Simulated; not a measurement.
Computed results, one entry a study.

```cif
data_tiru
_symmetry_space_group_name_H-M 'Pm-3m'
_symmetry_Int_Tables_number 221
_cell_length_a 3.0459
_cell_length_b 3.0459
_cell_length_c 3.0459
_cell_angle_alpha 90.000
_cell_angle_beta 90.000
_cell_angle_gamma 90.000
_cell_volume 28.26
loop_
_atom_site_label
_atom_site_type_symbol
_atom_site_symmetry_multiplicity
_atom_site_Wyckoff_symbol
_atom_site_fract_x
_atom_site_fract_y
_atom_site_fract_z
_atom_site_occupancy
Ti1 Ti 1 b 0.50000 0.50000 0.50000 1
Ru1 Ru 1 a 0.00000 0.00000 0.00000 1
_calc_subject 'TiRu (Pm-3m): from the cell to its phonons'
_calc_method 'DFT PBEsol, scalar-relativistic, plane waves, PAW; PAW set soft_1'
_calc_program 'unnamed code'
_calc_settings_of_one_run 'cutoff 420 eV, 16×16×16 k-mesh, 4×4×4 q-mesh, Methfessel-Paxton occupations, smearing width 0.2 eV, PAW set soft 1'
_calc_cost '2 runs, 3.4 min in all on 4 threads of AMD EPYC 9R45, shared host (the runs of this entry)'
_calc_notes 'With no gap, or one that is small against the smearing, the frequencies hang on the k mesh and the smearing, most of all near Kohn anomalies. The PAW files were made for PBE and serve the other functionals too. These are harmonic frequencies at zero temperature: anharmonic shifts, linewidths and thermal expansion are left out.'
_calc_space_group_within_0p01_a 'Pm-3m'
_calc_volume_per_atom '14.1 Å³'
_calc_electronic_character 'no gap on this mesh'
_calc_highest_optical_mode_at_the_zone_centre_no_lo_to_term '230 cm⁻¹'
_calc_lowest_optical_zone_centre_mode '230 cm⁻¹'
_calc_lowest_mode_on_the_q_mesh_acoustic_modes_at_gamma_apart '89.0 cm⁻¹'
_calc_highest_frequency_on_the_path_or_at_a_solved_wavevector '380 cm⁻¹'
_calc_zero_point_energy_per_atom '40.5 meV'
_calc_heat_capacity_at_300_k '22.7 J/(mol atoms K)'
_calc_vibrational_entropy_at_300_k '26.1 J/(mol atoms K)'
_calc_debye_temperature_second_moment '419 K'
_calc_imaginary_modes_on_the_4x4x4_q_mesh 'none'
```

[Logs are printed without paths, hosts, clocks, repeated set-up lines and the standing remarks that a program may print on its own settings, such as how far it seeks lower states.]

[Hosts, paths, dates, database ids (printed as entryN), source tags and the programs' standing remarks are cut or masked in the printed files.]
